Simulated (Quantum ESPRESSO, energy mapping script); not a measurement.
## Spin model of MnPt from collinear orders

Aim: the exchange couplings of MnPt from the energies of a few collinear orders, and the ordering temperature that they give.

Main program and level: Quantum ESPRESSO 7.5; PBE; plane waves, collinear spin, no spin–orbit coupling.

## 1. Starting point

Symmetry: P4/mmm, No. 123, tetragonal system. The conventional cell has a = 2.830 Å, b = 2.830 Å, c = 3.660 Å, α = 90.00°, β = 90.00°, γ = 90.00°. Nearest to Mn lie 8 Pt at 2.71 Å and 4 Mn at 2.83 Å. Pt has 8 Mn at 2.71 Å and 4 Pt at 2.83 Å nearest. Farther neighbours are not listed.

A plain semilocal functional is the cheapest rung. It tends to spread open shells too far. These runs use Quantum ESPRESSO.

## 2. Parallel start in cell A (4 atoms)

The parallel order is the zero of energy for this cell and mesh.

The potential files are GBRV's for PBE; pw.x takes the functional from them.

Input file pw.in:

```
&control
  calculation = 'scf'
  prefix = 'pw'
  outdir = './tmp/'
  pseudo_dir = './pseudo/'
  verbosity = 'low'
/
&system
  ibrav = 0
  nat = 4
  ntyp = 2
  ecutwfc = 45
  ecutrho = 360
  nbnd = 52
  occupations = 'smearing'
  smearing = 'fd'
  degauss = 0.00734986
  nspin = 2
  starting_magnetization(1) = 0.2333
/
&electrons
  conv_thr = 1.0e-08
  electron_maxstep = 120
  mixing_beta = 0.3
  mixing_mode = 'plain'
/
ATOMIC_SPECIES
  Mn 54.9380 Mn.upf
  Pt 195.0840 Pt.upf
CELL_PARAMETERS angstrom
  -2.83000000 0.00000000 0.00000000
  0.00000000 2.83000000 3.66000000
  0.00000000 2.83000000 -3.66000000
ATOMIC_POSITIONS crystal
  Mn 0.00000000 0.00000000 0.00000000
  Mn 0.00000000 0.50000000 0.50000000
  Pt 0.50000000 0.50000000 0.00000000
  Pt 0.50000000 0.00000000 0.50000000
K_POINTS automatic
  13 8 8 0 0 0
```

The run is started by

```bash
> OMP_NUM_THREADS=1 mpirun -n 4 pw.x -nk 4 -in pw.in > pw.out
```

The program printed:

```text
Program PWSCF v.7.5 starts
[...]
unit-cell volume          =     395.6221 (a.u.)^3
     number of atoms/cell      =            4
[...]
number of electrons       =        62.00
     number of Kohn-Sham states=           52
     kinetic-energy cutoff     =      45.0000  Ry
     charge density cutoff     =     360.0000  Ry
     scf convergence threshold =      1.0E-08
[...]
Exchange-correlation=  SLA  PW   PBX  PBC
[...]
atomic species   magnetization
[...]
8 Sym. Ops., with inversion, found
[...]
number of k points=   147  Fermi-Dirac smearing, width (Ry)=  0.0073
[...]
iteration #  1     ecut=    45.00 Ry     beta= 0.30
[...]
total energy              =    -843.18379778 Ry
     estimated scf accuracy    <       4.74849304 Ry
     total magnetization       =     4.92 Bohr mag/cell
     absolute magnetization    =     5.31 Bohr mag/cell
     iteration #  2     ecut=    45.00 Ry     beta= 0.30
[...]
total energy              =    -843.44099251 Ry
     estimated scf accuracy    <       1.79020023 Ry
     total magnetization       =     6.62 Bohr mag/cell
     absolute magnetization    =     6.67 Bohr mag/cell
     iteration #  3     ecut=    45.00 Ry     beta= 0.30
[...]
total energy              =    -843.64251676 Ry
     estimated scf accuracy    <       2.29893561 Ry
     total magnetization       =     5.78 Bohr mag/cell
     absolute magnetization    =     5.97 Bohr mag/cell
     iteration #  4     ecut=    45.00 Ry     beta= 0.30
[...]
total energy              =    -843.89006970 Ry
     estimated scf accuracy    <       0.05666063 Ry
     total magnetization       =     7.69 Bohr mag/cell
     absolute magnetization    =     7.78 Bohr mag/cell
     iteration #  5     ecut=    45.00 Ry     beta= 0.30
[...]
total energy              =    -843.90040952 Ry
     estimated scf accuracy    <       0.02403364 Ry
     total magnetization       =     7.75 Bohr mag/cell
     absolute magnetization    =     7.85 Bohr mag/cell
     iteration #  6     ecut=    45.00 Ry     beta= 0.30
[...]
total energy              =    -843.90600464 Ry
     estimated scf accuracy    <       0.00365990 Ry
     total magnetization       =     8.18 Bohr mag/cell
     absolute magnetization    =     8.35 Bohr mag/cell
     iteration #  7     ecut=    45.00 Ry     beta= 0.30
[...]
total energy              =    -843.90688425 Ry
     estimated scf accuracy    <       0.00246381 Ry
     total magnetization       =     8.20 Bohr mag/cell
     absolute magnetization    =     8.37 Bohr mag/cell
     iteration #  8     ecut=    45.00 Ry     beta= 0.30
[...]
total energy              =    -843.90739134 Ry
     estimated scf accuracy    <       0.00173887 Ry
     total magnetization       =     8.26 Bohr mag/cell
     absolute magnetization    =     8.44 Bohr mag/cell
     iteration #  9     ecut=    45.00 Ry     beta= 0.30
[...]
total energy              =    -843.90769424 Ry
     estimated scf accuracy    <       0.00013298 Ry
     total magnetization       =     8.34 Bohr mag/cell
     absolute magnetization    =     8.54 Bohr mag/cell
     iteration # 10     ecut=    45.00 Ry     beta= 0.30
[...]
total energy              =    -843.90771009 Ry
     estimated scf accuracy    <       0.00005997 Ry
     total magnetization       =     8.34 Bohr mag/cell
     absolute magnetization    =     8.55 Bohr mag/cell
     iteration # 11     ecut=    45.00 Ry     beta= 0.30
[...]
total energy              =    -843.90772578 Ry
     estimated scf accuracy    <       0.00001314 Ry
     total magnetization       =     8.36 Bohr mag/cell
     absolute magnetization    =     8.56 Bohr mag/cell
     iteration # 12     ecut=    45.00 Ry     beta= 0.30
[...]
total energy              =    -843.90772821 Ry
     estimated scf accuracy    <       0.00000150 Ry
     total magnetization       =     8.35 Bohr mag/cell
     absolute magnetization    =     8.56 Bohr mag/cell
     iteration # 13     ecut=    45.00 Ry     beta= 0.30
[...]
total energy              =    -843.90772892 Ry
     estimated scf accuracy    <       0.00000004 Ry
     total magnetization       =     8.35 Bohr mag/cell
     absolute magnetization    =     8.56 Bohr mag/cell
     iteration # 14     ecut=    45.00 Ry     beta= 0.30
[...]
total energy              =    -843.90772895 Ry
     estimated scf accuracy    <       0.00000001 Ry
     total magnetization       =     8.35 Bohr mag/cell
     absolute magnetization    =     8.56 Bohr mag/cell
     iteration # 15     ecut=    45.00 Ry     beta= 0.30
[...]
Magnetic moment per site  (integrated on atomic sphere of radius R)
     atom   1 (R=0.395)  charge= 13.6098  magn=  3.7335
     atom   2 (R=0.395)  charge= 13.6098  magn=  3.7335
     atom   3 (R=0.395)  charge= 13.8945  magn=  0.3659
     atom   4 (R=0.395)  charge= 13.8945  magn=  0.3659
     End of self-consistent calculation
     Number of k-points >= 100: set verbosity='high' to print the bands.
     the Fermi energy is    18.9681 ev
!    total energy              =    -843.90772897 Ry
     estimated scf accuracy    <          7.1E-10 Ry
     smearing contrib. (-TS)   =      -0.00625129 Ry
     internal energy E=F+TS    =    -843.90147767 Ry
     The total energy is F=E-TS. E is the sum of the following terms:
     one-electron contribution =    -238.14850027 Ry
     hartree contribution      =     161.99592018 Ry
     xc contribution           =    -167.26995894 Ry
     ewald contribution        =    -600.47893865 Ry
     total magnetization       =     8.35 Bohr mag/cell
     absolute magnetization    =     8.56 Bohr mag/cell
     convergence has been achieved in  15 iterations
=------------------------------------------------------------------------------=
   JOB DONE.
=------------------------------------------------------------------------------=
```

The job ended after 3.1 min (4 MPI ranks of Arm Neoverse V1, shared host; peak memory 0.9 GiB; 12 min of CPU time).

Spin moment in the sphere by atom:

```tsv
atom	spin moment in the sphere (μB)
Mn1	3.73
Mn2	3.73
Pt3	0.37
Pt4	0.37
```

The run ends ferromagnetic.

## 3. Order 2: compensated +−, cell A of 4 atoms

This order reverses 2 of the 4 neighbours at 2.83 Å, 2 of the 2 neighbours at 3.66 Å and 4 of the 4 neighbours at 4.00 Å, counted for an average magnetic atom.

pw.in: that of step 2 with these lines changed.

```diff
@@ -10,6 +10,6 @@
   nat = 4
-  ntyp = 2
+  ntyp = 3
   ecutwfc = 45
   ecutrho = 360
-  nbnd = 52
+  nbnd = 49
   occupations = 'smearing'
@@ -19,2 +19,3 @@
   starting_magnetization(1) = 0.2333
+  starting_magnetization(2) = -0.2333
 /
@@ -27,3 +28,4 @@
 ATOMIC_SPECIES
-  Mn 54.9380 Mn.upf
+  Mn1 54.9380 Mn.upf
+  Mn2 54.9380 Mn.upf
   Pt 195.0840 Pt.upf
@@ -34,4 +36,4 @@
 ATOMIC_POSITIONS crystal
-  Mn 0.00000000 0.00000000 0.00000000
-  Mn 0.00000000 0.50000000 0.50000000
+  Mn1 0.00000000 0.00000000 0.00000000
+  Mn2 0.00000000 0.50000000 0.50000000
   Pt 0.50000000 0.50000000 0.00000000
```

The program printed:

```text
[banner, memory and clock lines left out]
Program PWSCF v.7.5 starts
[...]
unit-cell volume          =     395.6221 (a.u.)^3
     number of atoms/cell      =            4
[...]
number of electrons       =        62.00
     number of Kohn-Sham states=           49
     kinetic-energy cutoff     =      45.0000  Ry
     charge density cutoff     =     360.0000  Ry
     scf convergence threshold =      1.0E-08
[...]
Exchange-correlation=  SLA  PW   PBX  PBC
[...]
atomic species   magnetization
[...]
8 Sym. Ops., with inversion, found
[...]
number of k points=   147  Fermi-Dirac smearing, width (Ry)=  0.0073
[...]
iteration #  1     ecut=    45.00 Ry     beta= 0.30
[...]
total energy              =    -843.23175360 Ry
     estimated scf accuracy    <       4.67081153 Ry
     total magnetization       =     0.00 Bohr mag/cell
     absolute magnetization    =     5.43 Bohr mag/cell
     iteration #  2     ecut=    45.00 Ry     beta= 0.30
[...]
total energy              =    -843.48934736 Ry
     estimated scf accuracy    <       1.61826741 Ry
     total magnetization       =    -0.00 Bohr mag/cell
     absolute magnetization    =     6.62 Bohr mag/cell
     iteration #  3     ecut=    45.00 Ry     beta= 0.30
[...]
total energy              =    -843.64924586 Ry
     estimated scf accuracy    <       2.35994081 Ry
     total magnetization       =    -0.00 Bohr mag/cell
     absolute magnetization    =     5.81 Bohr mag/cell
[...]
total energy              =    -843.91466520 Ry
[...]
iteration # 13     ecut=    45.00 Ry     beta= 0.30
[...]
total energy              =    -843.91466534 Ry
     estimated scf accuracy    <       0.00000001 Ry
     total magnetization       =     0.00 Bohr mag/cell
     absolute magnetization    =     7.86 Bohr mag/cell
     iteration # 14     ecut=    45.00 Ry     beta= 0.30
[...]
Magnetic moment per site  (integrated on atomic sphere of radius R)
     atom   1 (R=0.395)  charge= 13.6052  magn=  3.6965
     atom   2 (R=0.395)  charge= 13.6051  magn= -3.6965
     atom   3 (R=0.395)  charge= 13.8916  magn=  0.0000
     atom   4 (R=0.395)  charge= 13.8916  magn=  0.0000
     End of self-consistent calculation
     Number of k-points >= 100: set verbosity='high' to print the bands.
     the Fermi energy is    19.1414 ev
!    total energy              =    -843.91466537 Ry
     estimated scf accuracy    <          8.6E-09 Ry
     smearing contrib. (-TS)   =      -0.00664689 Ry
     internal energy E=F+TS    =    -843.90801847 Ry
     The total energy is F=E-TS. E is the sum of the following terms:
     one-electron contribution =    -237.97819380 Ry
     hartree contribution      =     161.76266699 Ry
     xc contribution           =    -167.21355301 Ry
     ewald contribution        =    -600.47893865 Ry
     total magnetization       =     0.00 Bohr mag/cell
     absolute magnetization    =     7.86 Bohr mag/cell
     convergence has been achieved in  14 iterations
```

The job ended after 2.7 min (4 MPI ranks; peak memory 0.88 GiB).

Spin moment in the sphere by atom:

```tsv
atom	spin moment in the sphere (μB)
Mn1	3.70
Mn2	-3.70
Pt3	0.00
Pt4	0.00
```

The run ends antiferromagnetic, 45.84 meV a magnetic atom below the parallel order of its cell (energies taken at zero occupation width, not the printed F).

## 4. Run 3 (parallel; cell B, 4 atoms)

A new cell needs its own zero of energy.

This run holds the same structure in another cell (b 4.626 → 2.830 Å, c 4.626 → 7.320 Å, α 104.6 → 90.0°).

Input file pw.in:

```
&control
  calculation = 'scf'
  prefix = 'pw'
  outdir = './tmp/'
  pseudo_dir = './pseudo/'
  verbosity = 'low'
/
&system
  ibrav = 0
  nat = 4
  ntyp = 2
  ecutwfc = 45
  ecutrho = 360
  nbnd = 52
  occupations = 'smearing'
  smearing = 'fd'
  degauss = 0.00734986
  nspin = 2
  starting_magnetization(1) = 0.2333
/
&electrons
  conv_thr = 1.0e-08
  electron_maxstep = 120
  mixing_beta = 0.3
  mixing_mode = 'plain'
/
ATOMIC_SPECIES
  Mn 54.9380 Mn.upf
  Pt 195.0840 Pt.upf
CELL_PARAMETERS angstrom
  2.83000000 0.00000000 0.00000000
  0.00000000 2.83000000 0.00000000
  0.00000000 0.00000000 7.32000000
ATOMIC_POSITIONS crystal
  Mn 0.00000000 0.00000000 0.00000000
  Mn 0.00000000 0.00000000 0.50000000
  Pt 0.50000000 0.50000000 0.25000000
  Pt 0.50000000 0.50000000 0.75000000
K_POINTS automatic
  13 13 5 0 0 0
```

The program printed:

```text
[banner, memory and clock lines left out]
Program PWSCF v.7.5 starts
[...]
unit-cell volume          =     395.6221 (a.u.)^3
     number of atoms/cell      =            4
[...]
number of electrons       =        62.00
     number of Kohn-Sham states=           52
     kinetic-energy cutoff     =      45.0000  Ry
     charge density cutoff     =     360.0000  Ry
[...]
internal energy E=F+TS    =    -843.90188304 Ry
     The total energy is F=E-TS. E is the sum of the following terms:
     one-electron contribution =    -238.14809730 Ry
     hartree contribution      =     161.99492280 Ry
     xc contribution           =    -167.26976989 Ry
     ewald contribution        =    -600.47893865 Ry
     total magnetization       =     8.35 Bohr mag/cell
     absolute magnetization    =     8.56 Bohr mag/cell
     convergence has been achieved in  14 iterations
[key lines of the parts left out:]
!    total energy              =    -843.90793524 Ry
the Fermi energy is    18.9726 ev
```

Wall time 94 s (4 MPI ranks); peak memory 0.69 GiB; 6.3 min of CPU time.

The run ends ferromagnetic. For each magnetic atom its energy differs from the parallel run of the first cell by -2.08 meV, an error that one common reference would have brought in.

## 5. Run 4 (compensated +−; cell B, 4 atoms)

This order reverses 0 of the 4 neighbours at 2.83 Å, 2 of the 2 neighbours at 3.66 Å and 0 of the 4 neighbours at 4.00 Å, counted for an average magnetic atom.

pw.in: that of step 4 with these lines changed.

```diff
@@ -10,6 +10,6 @@
   nat = 4
-  ntyp = 2
+  ntyp = 3
   ecutwfc = 45
   ecutrho = 360
-  nbnd = 52
+  nbnd = 49
   occupations = 'smearing'
@@ -19,2 +19,3 @@
   starting_magnetization(1) = 0.2333
+  starting_magnetization(2) = -0.2333
 /
@@ -27,3 +28,4 @@
 ATOMIC_SPECIES
-  Mn 54.9380 Mn.upf
+  Mn1 54.9380 Mn.upf
+  Mn2 54.9380 Mn.upf
   Pt 195.0840 Pt.upf
@@ -34,4 +36,4 @@
 ATOMIC_POSITIONS crystal
-  Mn 0.00000000 0.00000000 0.00000000
-  Mn 0.00000000 0.00000000 0.50000000
+  Mn1 0.00000000 0.00000000 0.00000000
+  Mn2 0.00000000 0.00000000 0.50000000
   Pt 0.50000000 0.50000000 0.25000000
```

The program printed:

```text
[banner, memory and clock lines left out]
Program PWSCF v.7.5 starts
[...]
unit-cell volume          =     395.6221 (a.u.)^3
     number of atoms/cell      =            4
[...]
number of electrons       =        62.00
     number of Kohn-Sham states=           49
     kinetic-energy cutoff     =      45.0000  Ry
     charge density cutoff     =     360.0000  Ry
[...]
internal energy E=F+TS    =    -843.90976469 Ry
     The total energy is F=E-TS. E is the sum of the following terms:
     one-electron contribution =    -238.12457009 Ry
     hartree contribution      =     161.95412091 Ry
     xc contribution           =    -167.26037686 Ry
     ewald contribution        =    -600.47893865 Ry
     total magnetization       =     0.00 Bohr mag/cell
     absolute magnetization    =     8.14 Bohr mag/cell
     convergence has been achieved in  14 iterations
[key lines of the parts left out:]
!    total energy              =    -843.91638648 Ry
the Fermi energy is    19.0303 ev
```

Elapsed: 90 s, on 4 MPI ranks; peak memory 0.69 GiB.

The run ends antiferromagnetic, 55.56 meV a magnetic atom below the parallel order of its cell (energies taken at zero occupation width, not the printed F).

## 6. Parallel start in cell C (4 atoms)

A new cell needs its own zero of energy.

This run holds the same structure in another cell (a 2.830 → 3.660 Å, b 2.830 → 4.002 Å, c 7.320 → 4.002 Å).

Input file pw.in:

```
&control
  calculation = 'scf'
  prefix = 'pw'
  outdir = './tmp/'
  pseudo_dir = './pseudo/'
  verbosity = 'low'
/
&system
  ibrav = 0
  nat = 4
  ntyp = 2
  ecutwfc = 45
  ecutrho = 360
  nbnd = 52
  occupations = 'smearing'
  smearing = 'fd'
  degauss = 0.00734986
  nspin = 2
  starting_magnetization(1) = 0.2333
/
&electrons
  conv_thr = 1.0e-08
  electron_maxstep = 120
  mixing_beta = 0.3
  mixing_mode = 'plain'
/
ATOMIC_SPECIES
  Mn 54.9380 Mn.upf
  Pt 195.0840 Pt.upf
CELL_PARAMETERS angstrom
  0.00000000 0.00000000 -3.66000000
  2.83000000 2.83000000 0.00000000
  2.83000000 -2.83000000 0.00000000
ATOMIC_POSITIONS crystal
  Mn 0.00000000 0.00000000 0.00000000
  Mn 0.00000000 0.50000000 0.50000000
  Pt 0.50000000 0.50000000 0.00000000
  Pt 0.50000000 0.00000000 0.50000000
K_POINTS automatic
  10 9 9 0 0 0
```

The program printed:

```text
[banner, memory and clock lines left out]
Program PWSCF v.7.5 starts
[...]
unit-cell volume          =     395.6221 (a.u.)^3
     number of atoms/cell      =            4
[...]
number of electrons       =        62.00
     number of Kohn-Sham states=           52
     kinetic-energy cutoff     =      45.0000  Ry
     charge density cutoff     =     360.0000  Ry
[...]
internal energy E=F+TS    =    -843.90168545 Ry
     The total energy is F=E-TS. E is the sum of the following terms:
     one-electron contribution =    -238.14342265 Ry
     hartree contribution      =     161.98775039 Ry
     xc contribution           =    -167.26707455 Ry
     ewald contribution        =    -600.47893865 Ry
     total magnetization       =     8.33 Bohr mag/cell
     absolute magnetization    =     8.54 Bohr mag/cell
     convergence has been achieved in  14 iterations
[key lines of the parts left out:]
!    total energy              =    -843.90785314 Ry
the Fermi energy is    18.9720 ev
```

The job ended after 1.8 min (4 MPI ranks; peak memory 0.7 GiB; 7.1 min of CPU time).

The run ends ferromagnetic. For each magnetic atom its energy differs from the parallel run of the first cell by -1.13 meV, an error that one common reference would have brought in.

## 7. Order 6: compensated +−, cell C of 4 atoms

This order reverses 4 of the 4 neighbours at 2.83 Å, 0 of the 2 neighbours at 3.66 Å and 0 of the 4 neighbours at 4.00 Å, counted for an average magnetic atom.

pw.in: that of step 6 with these lines changed.

```diff
@@ -10,6 +10,6 @@
   nat = 4
-  ntyp = 2
+  ntyp = 3
   ecutwfc = 45
   ecutrho = 360
-  nbnd = 52
+  nbnd = 49
   occupations = 'smearing'
@@ -19,2 +19,3 @@
   starting_magnetization(1) = 0.2333
+  starting_magnetization(2) = -0.2333
 /
@@ -27,3 +28,4 @@
 ATOMIC_SPECIES
-  Mn 54.9380 Mn.upf
+  Mn1 54.9380 Mn.upf
+  Mn2 54.9380 Mn.upf
   Pt 195.0840 Pt.upf
@@ -34,4 +36,4 @@
 ATOMIC_POSITIONS crystal
-  Mn 0.00000000 0.00000000 0.00000000
-  Mn 0.00000000 0.50000000 0.50000000
+  Mn1 0.00000000 0.00000000 0.00000000
+  Mn2 0.00000000 0.50000000 0.50000000
   Pt 0.50000000 0.50000000 0.00000000
```

The program printed:

```text
[banner, memory and clock lines left out]
Program PWSCF v.7.5 starts
[...]
unit-cell volume          =     395.6221 (a.u.)^3
     number of atoms/cell      =            4
[...]
number of electrons       =        62.00
     number of Kohn-Sham states=           49
     kinetic-energy cutoff     =      45.0000  Ry
     charge density cutoff     =     360.0000  Ry
[...]
internal energy E=F+TS    =    -843.95428624 Ry
     The total energy is F=E-TS. E is the sum of the following terms:
     one-electron contribution =    -237.85307361 Ry
     hartree contribution      =     161.56785933 Ry
     xc contribution           =    -167.19013331 Ry
     ewald contribution        =    -600.47893865 Ry
     total magnetization       =    -0.00 Bohr mag/cell
     absolute magnetization    =     7.89 Bohr mag/cell
     convergence has been achieved in  13 iterations
[key lines of the parts left out:]
!    total energy              =    -843.95626888 Ry
the Fermi energy is    19.3828 ev
```

The job ended after 92 s (4 MPI ranks; peak memory 0.7 GiB).

The run ends antiferromagnetic, 343.60 meV a magnetic atom below the parallel order of its cell (energies taken at zero occupation width, not the printed F).

[end of part 1 of 2]

[Logs and program files are shortened in this print: banners, set-up blocks, solver, clock and traceback lines can be left out without a mark of their own.]

[Logs are printed without paths, hosts, clocks, repeated set-up lines and the standing remarks that a program may print on its own settings, such as how far it seeks lower states.]

[Hosts, paths, dates, database ids (printed as entryN), source tags and the programs' standing remarks are cut or masked in the printed files.]

[Where a cell is said to come from a database of computed structures, the database is the Materials Project.]
